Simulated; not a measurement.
# Charge state −1 of V_Cl (site 1) in Na2MgCl4 (Pbam), part 2 of 2

Wanted: the geometry of V_Cl (site 1) at charge −1 in Na2MgCl4 (Pbam), and the states that it brings. We take a cell of 42 host atoms with 1 Cl taken out.

Plane-wave PAW DFT, r2SCAN and PBEsol; relaxation and single points of a defect supercell at fixed charge in a uniform background.

So far: The starting structure; Relaxing the atoms, r2SCAN.

## (3) Levels and charges at this geometry

Level of this step: plane-wave PAW DFT, r2SCAN; single point of a charged defect supercell on the structure relaxed with r2SCAN.

This run also reports how far each state near the gap is spread.

Contents of qm1.point/input.yaml:

```yaml
crystal:
  checkpoint: "../qm1.relax.run"
  host: checkpoint
total_charge: -1
basis:
  ecutwfc: 500
  xc_grid: 2
hamiltonian:
  xc: r2scan
kpoints:
  mp_grid: { grid: [1, 1, 1], shift: [0.25, 0.25, 0.25] }
scf:
  occupations: { method: fixed }
  max_iter: 80
output:
  forces: true
  eigenvalues: true
  charged_corrections:
    epsilon: [2.69, 2.75, 2.76]
    static_epsilon: [6.47, 9.04, 6.81]
    defect_position: [0.262152, 0.45633, 0.5]
  eigenstates: { localisation: true }
  populations: true
  band_densities: [{ bands: [v1, v1] }, { bands: [c1, c1] }]
  write_density: true
  write_potential: true
  volumetric_format: npy
checkpoint:
  read: "../qm1.relax.run"
  write: "../qm1.point.run"
  compress: false
  write_wavefunctions: false
  write_every: 100000
```

Started as:

```console
$ dft run input.yaml --threads 4 --pin off --max-ram 6594MiB --backend cpu --events-out ev --progress --plain --runs-dir out
```

Numbers of over 12 decimals in the logs are rounded to 6 here.

What it wrote:

```text
[...]
crystal.checkpoint: the structure is that of <dir>, a `relax` run, at its step 10: its result, under r2scan at a charge of -1 e; 41 atoms read, 0 with a starting moment; crystal.structure_sha256 for this input is
[...]
Crystal: 41 atoms, lattice volume = 931.111 Å³
Basis set: ecut = 500 eV, 23611 PW (Γ), exchange–correlation on 108×180×180 points (8 copies of the dense FFT grid, shifted against one another)
Bands: 206, of which v1, the nominal top of the filled ones, is band 165 counted from 1 (164 counted from 0)
Symmetry: 1 space group operations
[...]
k-points: 1
[...]
SCF iter   1: F=—  HF=-54421.109659 eV  |F-HF|=—  |Δ(HF+E_count)|=         —  Δρ=4.33e-7  dr2=3.51e-9  dr2_τ=6.91e-11  ethr=3.38e-12  ⟨swp⟩=3.0  Hψ=507  notcnv=0
[...]
SCF iter   2: F=-54421.109659 eV  HF=-54421.109659 eV  |F-HF|=6.77e-10  |Δ(HF+E_count)|=   1.03e-9  Δρ=2.93e-7  dr2=1.68e-9  dr2_τ=2.99e-11  ethr=1.06e-12  ⟨swp⟩=6.0  Hψ=904  notcnv=0
SCF 1 converged in 2 iterations: F = -54421.109659 eV  dr2 = 1.68e-9
[...]
SCF converged after 2 iterations
Free energy (F): -54421.109659 eV
[...]
Internal energy: -54421.109659 eV  (E = F + TS)
E sigma→0 (E₀):  -54421.109659 eV
Fermi energy:    4.891853 eV
[...]
--- Forces (eV/Å), atoms counted from 1 ---
  atom   1  Na     0.01132147     0.00905356    -0.00314764
  atom   2  Na     0.00313495    -0.01215217     0.00367036
  [... 12 atoms left out ...]
  atom  15  Na     0.00751232     0.00583241     0.00359366
  atom  16  Na    -0.00185167    -0.00533349     0.00346564
  atom  17  Na    -0.00252483    -0.00786677     0.00140976
  [... 1 atom left out ...]
  atom  19  Mg     0.00171074     0.00430267     0.00482620
  [... 3 atoms left out ...]
  atom  23  Cl     0.00099837     0.00967318    -0.00639467
  atom  24  Cl    -0.00317026    -0.00957203    -0.00140423
  [... 2 atoms left out ...]
  atom  27  Cl    -0.00476067    -0.00940983    -0.00549958
  [... 4 atoms left out ...]
  atom  32  Mg    -0.00099268     0.00699193     0.00459570
  [... 3 atoms left out ...]
  atom  36  Cl    -0.00165540     0.00204681     0.00258713
  atom  37  Cl    -0.00339926    -0.00712804    -0.00175372
  [... 4 atoms left out ...]
  max |Σ_I F_I| component: 4.45e-3 eV/Å
[...]
F Makov-Payne    = n/a  (the rows are of the electrons' constant alone; dft place-levels tells what screens the charge)
[...]
--- Band table (eV) ---
[...]
--- Löwdin populations: 41 sites ---
  site symbol       q [e]
     0     Na      8.2946
     1     Na      8.2947
  [... 12 atoms left out ...]
    14     Na      8.3818
    15     Na      8.4333
    16     Na      8.3218
  [... 1 atom left out ...]
    18     Mg      8.8375
  [... 3 atoms left out ...]
    22     Cl      7.7052
    23     Cl      7.7037
  [... 2 atoms left out ...]
    26     Cl      7.7282
  [... 4 atoms left out ...]
    31     Mg      8.8222
  [... 3 atoms left out ...]
    35     Cl      7.7046
    36     Cl      7.7035
  [... 4 atoms left out ...]
  spilling = 0.004749 (of n_electrons = 330.000000)
--- Band densities, each state counted as filled ---
  window                                       electrons  max residual (eV)  cut levels
  bands: [v1, v1]                               2.000000            8.6e-10           0
  bands: [c1, c1]                               2.000000             1.0e-5           0
```

Run time: 12 s. Hardware: 4 threads of Arm Neoverse V2, shared host; peak memory 1.7 GiB.

From eigenstates.tsv, first k-point; energies on the run's zero. The participation number counts the atoms that a state is spread over, of 41; bands count from 0.

```tsv
spin	band	energy (eV)	occupation	participation	largest share on	share
both	159	1.057	2.00	10.0	Cl27	0.25
both	160	1.089	2.00	11.9	Cl40	0.18
both	161	1.145	2.00	10.9	Cl13	0.19
both	162	1.222	2.00	14.4	Cl40	0.16
both	163	1.327	2.00	4.5	Cl13	0.34
both	164	4.892	2.00	5.3	Mg19	0.29
both	165	7.628	0.00	22.9	Mg32	0.11
both	166	7.897	0.00	19.1	Mg19	0.12
both	167	8.107	0.00	20.4	Na15	0.11
both	168	8.549	0.00	28.6	Na16	0.08
both	169	8.625	0.00	26.8	Mg6	0.08
```

Under r2SCAN at one point at (¼, ¼, ¼), the highest filled state is spread over 5 of 41 atoms, and the lowest empty one, 2.74 eV above it, is spread over 23 of 41 atoms.

Valence electrons by atom (Löwdin), nearest atoms first, with the excess over far atoms of the same element, which can also hold differences between inequivalent host sites (the log counts sites from 0):

```tsv
atom	distance from the centre (Å)	electrons	excess
Mg19	1.91	8.838	0.369
Mg32	1.94	8.822	0.353
Na16	2.52	8.433	0.141
Na15	2.88	8.382	0.090
Na17	3.44	8.322	0.030
Cl27	3.47	7.728	0.031
Cl37	3.51	7.703	0.006
Cl24	3.51	7.704	0.006
```

Smooth density of the highest filled band in the ab plane at fractional z = 0.500, through the centre, with atoms of Na and Cl within 0.45 Å of it.

Ten steps, logarithmic in the rise over the least value, from '0' (0.00 Å⁻³) to '9' (0.14 Å⁻³), each cell a mean:
```
0000000000000000000
0000000000000000000
0000000000000000000
0000000000000000000
0000000000000000000
0000000000000000000
0100000000000000000
1331010000000001111
1333343321012113332
3345666654235436643
4567788876437747654
4677899997526764433
5678899998631442023
4677899998630000012
3567788876530000013
3356667665310000024
0234455443100000010
0012233221000000000
0000011000000000000
0000000010000000000
0000000000000000000
0000000000000000000
0000000000000000000
0000000000000000000
```
Columns run along a (6.9 Å), rows up along b (11.9 Å). Atoms in or near the plane, at fractional coordinates: Na at (0.08, 0.68), Na at (0.95, 0.35), Na at (0.42, 0.18), Na at (0.59, 0.80), Cl at (0.24, 0.96), Cl at (0.76, 0.04), Cl at (0.74, 0.55).

Smooth density of the lowest empty band in the ab plane at fractional z = 0.500, through the centre, with atoms of Na and Cl within 0.45 Å of it.

Ten steps, logarithmic in the rise over the least value, from '0' (0.00 × 1e-2 Å⁻³) to '9' (1.38 × 1e-2 Å⁻³), each cell a mean:
```
2157777323321466302
2157766234432100012
1124432244443221112
1111112343332221111
2222333432463122112
2233333332222222223
2332332222332223343
4752222223333213443
3431234444334433555
4422245665436867765
5431357887636878765
5433468999754676534
5554578999863342135
5666678999863012345
4566667887642123346
5566666665420133368
3555555443100233334
4444443210001233443
3322321110122333333
2111111453133222222
2221221232332001112
2221112233321356411
3211220133324667731
3125775123314777621
```
Columns run along a (6.9 Å), rows up along b (11.9 Å). Atoms in or near the plane, at fractional coordinates: Na at (0.08, 0.68), Na at (0.95, 0.35), Na at (0.42, 0.18), Na at (0.59, 0.80), Cl at (0.24, 0.96), Cl at (0.76, 0.04), Cl at (0.74, 0.55).

Electrostatic potential energy in the ab plane at fractional z = 0.500, through the centre, with atoms of Na and Cl within 0.45 Å of it. With pseudopotentials it is smooth inside the atoms' cores, unlike the true potential.

Ten even steps from '_' (-50 eV) to '@' (9 eV), each cell a mean:
```
@@@@##::____--%%@@@@@@@@@@##**##%%@@@@
@@@@##--__..==%%@@@@@@@@@@@@@@@@@@@@@@
@@@@@@%%**##%%@@@@@@%%%%%%@@@@@@@@@@@@
@@@@@@@@@@@@@@@@@@%%++--++%%@@@@@@@@@@
@@@@@@@@@@@@@@@@%%**..__..##@@@@@@@@@@
@@%%%%@@@@@@@@@@@@%%++--++%%@@@@@@@@@@
**====##@@@@@@@@@@@@%%%%%%@@@@@@@@@@%%
--____==%%@@@@@@@@@@@@@@@@@@@@@@@@@@%%
**::--##%%@@@@@@@@@@@@@@@@%%%%@@@@@@%%
%%%%%%@@@@@@@@@@@@@@@@@@##--::==%%@@@@
@@@@@@@@@@@@@@@@@@@@@@%%==____..**@@@@
@@@@@@@@@@@@@@@@@@@@@@@@**::..--##@@@@
@@@@@@@@@@@@@@@@@@@@@@@@@@%%%%%%@@@@@@
@@@@@@@@@@@@@@@@@@@@@@@@@@@@@@@@@@%%%%
++%%@@@@@@@@@@@@@@@@@@@@@@@@@@@@##==::
::##@@@@@@@@@@@@@@@@@@@@@@@@@@%%++____
**%%@@@@@@@@@@@@@@@@@@@@@@@@@@@@##==--
@@@@@@@@@@@@@@%%%%%%@@@@@@@@@@@@@@%%%%
@@@@@@@@@@@@##==::++%%@@@@@@@@@@@@@@@@
@@@@@@@@@@%%**____::##@@@@@@@@@@@@@@@@
@@@@@@@@@@@@%%++--**%%@@@@@@@@@@@@@@@@
@@@@@@@@@@@@@@%%%%%%@@@@%%**==++##@@@@
@@@@@@@@@@@@@@@@@@@@@@@@##..____==%%@@
@@@@%%**====##@@@@@@@@@@##::__..==%%@@
```
Columns run along a (6.9 Å; values clipped at the 3rd and 97th percentile), rows up along b (11.9 Å). Atoms in or near the plane, at fractional coordinates: Na at (0.08, 0.68), Na at (0.95, 0.35), Na at (0.42, 0.18), Na at (0.59, 0.80), Cl at (0.24, 0.96), Cl at (0.76, 0.04), Cl at (0.74, 0.55).

## (4) Single point on the relaxed structure, PBEsol

PBEsol on the same structure is run to see how far the result rests on the functional, though not on the errors that semilocal functionals share. This run also reports how far each state near the gap is spread.

qm1.pbesol/input.yaml, as its differences from qm1.point/input.yaml of step 3:

```diff
@@ -5,6 +5,6 @@
 basis:
-  ecutwfc: 500
+  ecutwfc: 420
   xc_grid: 2
 hamiltonian:
-  xc: r2scan
+  xc: pbesol
 kpoints:
@@ -12,3 +12,3 @@
 scf:
-  occupations: { method: fixed }
+  occupations: { method: fermi_dirac, width: 0.01 }
   max_iter: 80
@@ -28,4 +28,3 @@
 checkpoint:
-  read: "../qm1.relax.run"
-  write: "../qm1.point.run"
+  write: "../qm1.pbesol.run"
   compress: false
```

What it wrote:

```text
[...]
Crystal: 41 atoms, lattice volume = 931.111 Å³
Basis set: ecut = 420 eV, 18215 PW (Γ), exchange–correlation on 96×160×160 points (8 copies of the dense FFT grid, shifted against one another)
Bands: 206, of which v1, the nominal top of the filled ones, is band 165 counted from 1 (164 counted from 0)
Symmetry: 1 space group operations
[...]
k-points: 1
[...]
SCF iter   1: F=—  HF=-53648.688525 eV  |F-HF|=—  |Δ(HF+E_count)|=         —  Δρ=8.35e-3  dr2=1.04e0  ethr=1.77e-3  ⟨swp⟩=8.0  Hψ=861  notcnv=0  defer=24
[...]
SCF iter   9: F=-53648.250487 eV  HF=-53648.250487 eV  |F-HF|=4.35e-9  |Δ(HF+E_count)|=   8.51e-8  Δρ=6.78e-7  dr2=5.46e-9  ethr=3.03e-11  ⟨swp⟩=19.0  Hψ=1808  notcnv=0
SCF 1 converged in 9 iterations: F = -53648.250487 eV  dr2 = 5.46e-9
[...]
SCF converged after 9 iterations
Free energy (F): -53648.250487 eV
[...]
atom  36  Cl    -0.00831045     0.01567814    -0.00735733
  atom  37  Cl    -0.00638937    -0.02317086    -0.00476275
  [... 4 atoms left out ...]
  max |Σ_I F_I| component: 1.38e-5 eV/Å
[...]
--- Band table (eV) ---
[...]
--- Löwdin populations: 41 sites ---
  site symbol       q [e]
     0     Na      8.3152
     1     Na      8.3158
  [... 12 atoms left out ...]
    14     Na      8.4048
    15     Na      8.4517
    16     Na      8.3443
  [... 1 atom left out ...]
    18     Mg      8.8716
  [... 3 atoms left out ...]
    22     Cl      7.6803
    23     Cl      7.6787
  [... 2 atoms left out ...]
    26     Cl      7.7027
  [... 4 atoms left out ...]
    31     Mg      8.8570
  [... 3 atoms left out ...]
    35     Cl      7.6797
    36     Cl      7.6786
  [... 4 atoms left out ...]
  spilling = 0.005088 (of n_electrons = 330.000000)
--- Band densities, each state counted as filled ---
  window                                       electrons  max residual (eV)  cut levels
  bands: [v1, v1]                               2.000000             2.3e-9           0
  bands: [c1, c1]                               2.000000             3.5e-4           0
[key lines of the parts left out:]
Fermi energy:    5.982029 eV
```

Wall time 14 s (4 threads); peak memory 1.2 GiB.

Under PBEsol at one point at (¼, ¼, ¼) the largest force component on this structure is 0.06 eV/Å.

Under PBEsol at one point at (¼, ¼, ¼), the highest filled state is spread over 6 of 41 atoms, and the lowest empty one, 2.32 eV above it, is spread over 27 of 41 atoms.

Smooth density of the highest filled band in the ab plane at fractional z = 0.500, through the centre, with atoms of Na and Cl within 0.45 Å of it.

Ten steps, logarithmic in the rise over the least value, from '0' (0.00 Å⁻³) to '9' (0.13 Å⁻³), each cell a mean:
```
0000000000000000000
0000000000000000000
0000000000000000000
0000000000000000000
0000000000000000000
0000000000000000000
0100000000000000000
1431111000000001111
2333444321112113432
3455666654235536654
4567788876447757754
5677899998536765444
5678899998632442123
4677899998640010013
3567788876531000013
3356667665310000025
1234455543100000011
0112333321000000000
0000011110000000000
0000000110000000000
0000000000000000000
0000000000000000000
0000000000000000000
0000000000000000000
```
Columns run along a (6.9 Å), rows up along b (11.9 Å). Atoms in or near the plane, at fractional coordinates: Na at (0.08, 0.68), Na at (0.95, 0.35), Na at (0.42, 0.18), Na at (0.59, 0.80), Cl at (0.24, 0.96), Cl at (0.76, 0.04), Cl at (0.74, 0.55).

## (5) Results

| Property | Result |
| --- | --- |
| charge | −1 |
| total moment | none, the run has no spin polarisation |
| energy gained in the first finished relaxation of this state as set up | 1.12 eV, from the randomly displaced start |
| largest displacement from the ideal sites (r2SCAN) | 0.66 Å |
| atoms nearest to the centre (r2SCAN) | Mg 1.91, Mg 1.94, Na 2.52, Na 2.88, Na 3.44, Cl 3.47, Cl 3.51, Cl 3.51 Å |
| highest filled state at the first k-point (r2SCAN, one point at (¼, ¼, ¼)) | spread over 5 of 41 atoms |
| lowest empty state at the first k-point (r2SCAN, one point at (¼, ¼, ¼)) | 2.74 eV above it, spread over 23 of 41 atoms |
| highest filled state at the first k-point (PBEsol, one point at (¼, ¼, ¼)) | spread over 6 of 41 atoms |
| lowest empty state at the first k-point (PBEsol, one point at (¼, ¼, ¼)) | 2.32 eV above it, spread over 27 of 41 atoms |

At charge −1 the cell relaxes by 1.12 eV from its start (a figure that depends in part on that start) in its first finished relaxation; after the last one (r2SCAN) atoms stand up to 0.66 Å from the ideal sites; at the first k-point (r2SCAN, one point at (¼, ¼, ¼)) the highest filled state is spread over 5 of 41 atoms and the lowest empty one lies 2.74 eV above it. The energy fell by 1.122 eV from the randomly displaced start; against the sites as typed, Mg19 ends farthest off, by 0.66 Å, once the mean shift is taken out. What this leaves open (r2SCAN results): one k-point off the zone centre stands for the whole zone; the images are only 6.9 Å apart; r2SCAN makes the gap too small and tends to spread out bound carriers.

[Logs are printed without paths, hosts, clocks, repeated set-up lines and the standing remarks that a program may print on its own settings, such as how far it seeks lower states.]

[Hosts, paths, dates, database ids (printed as entryN), source tags and the programs' standing remarks are cut or masked in the printed files.]

[A defect's name tells the site on which it was built; relaxed atoms can leave that site.]

[For some hosts the program warned that the k-mesh of the response run may be too coarse for force constants and the static dielectric constant; such warnings are not shown here.]
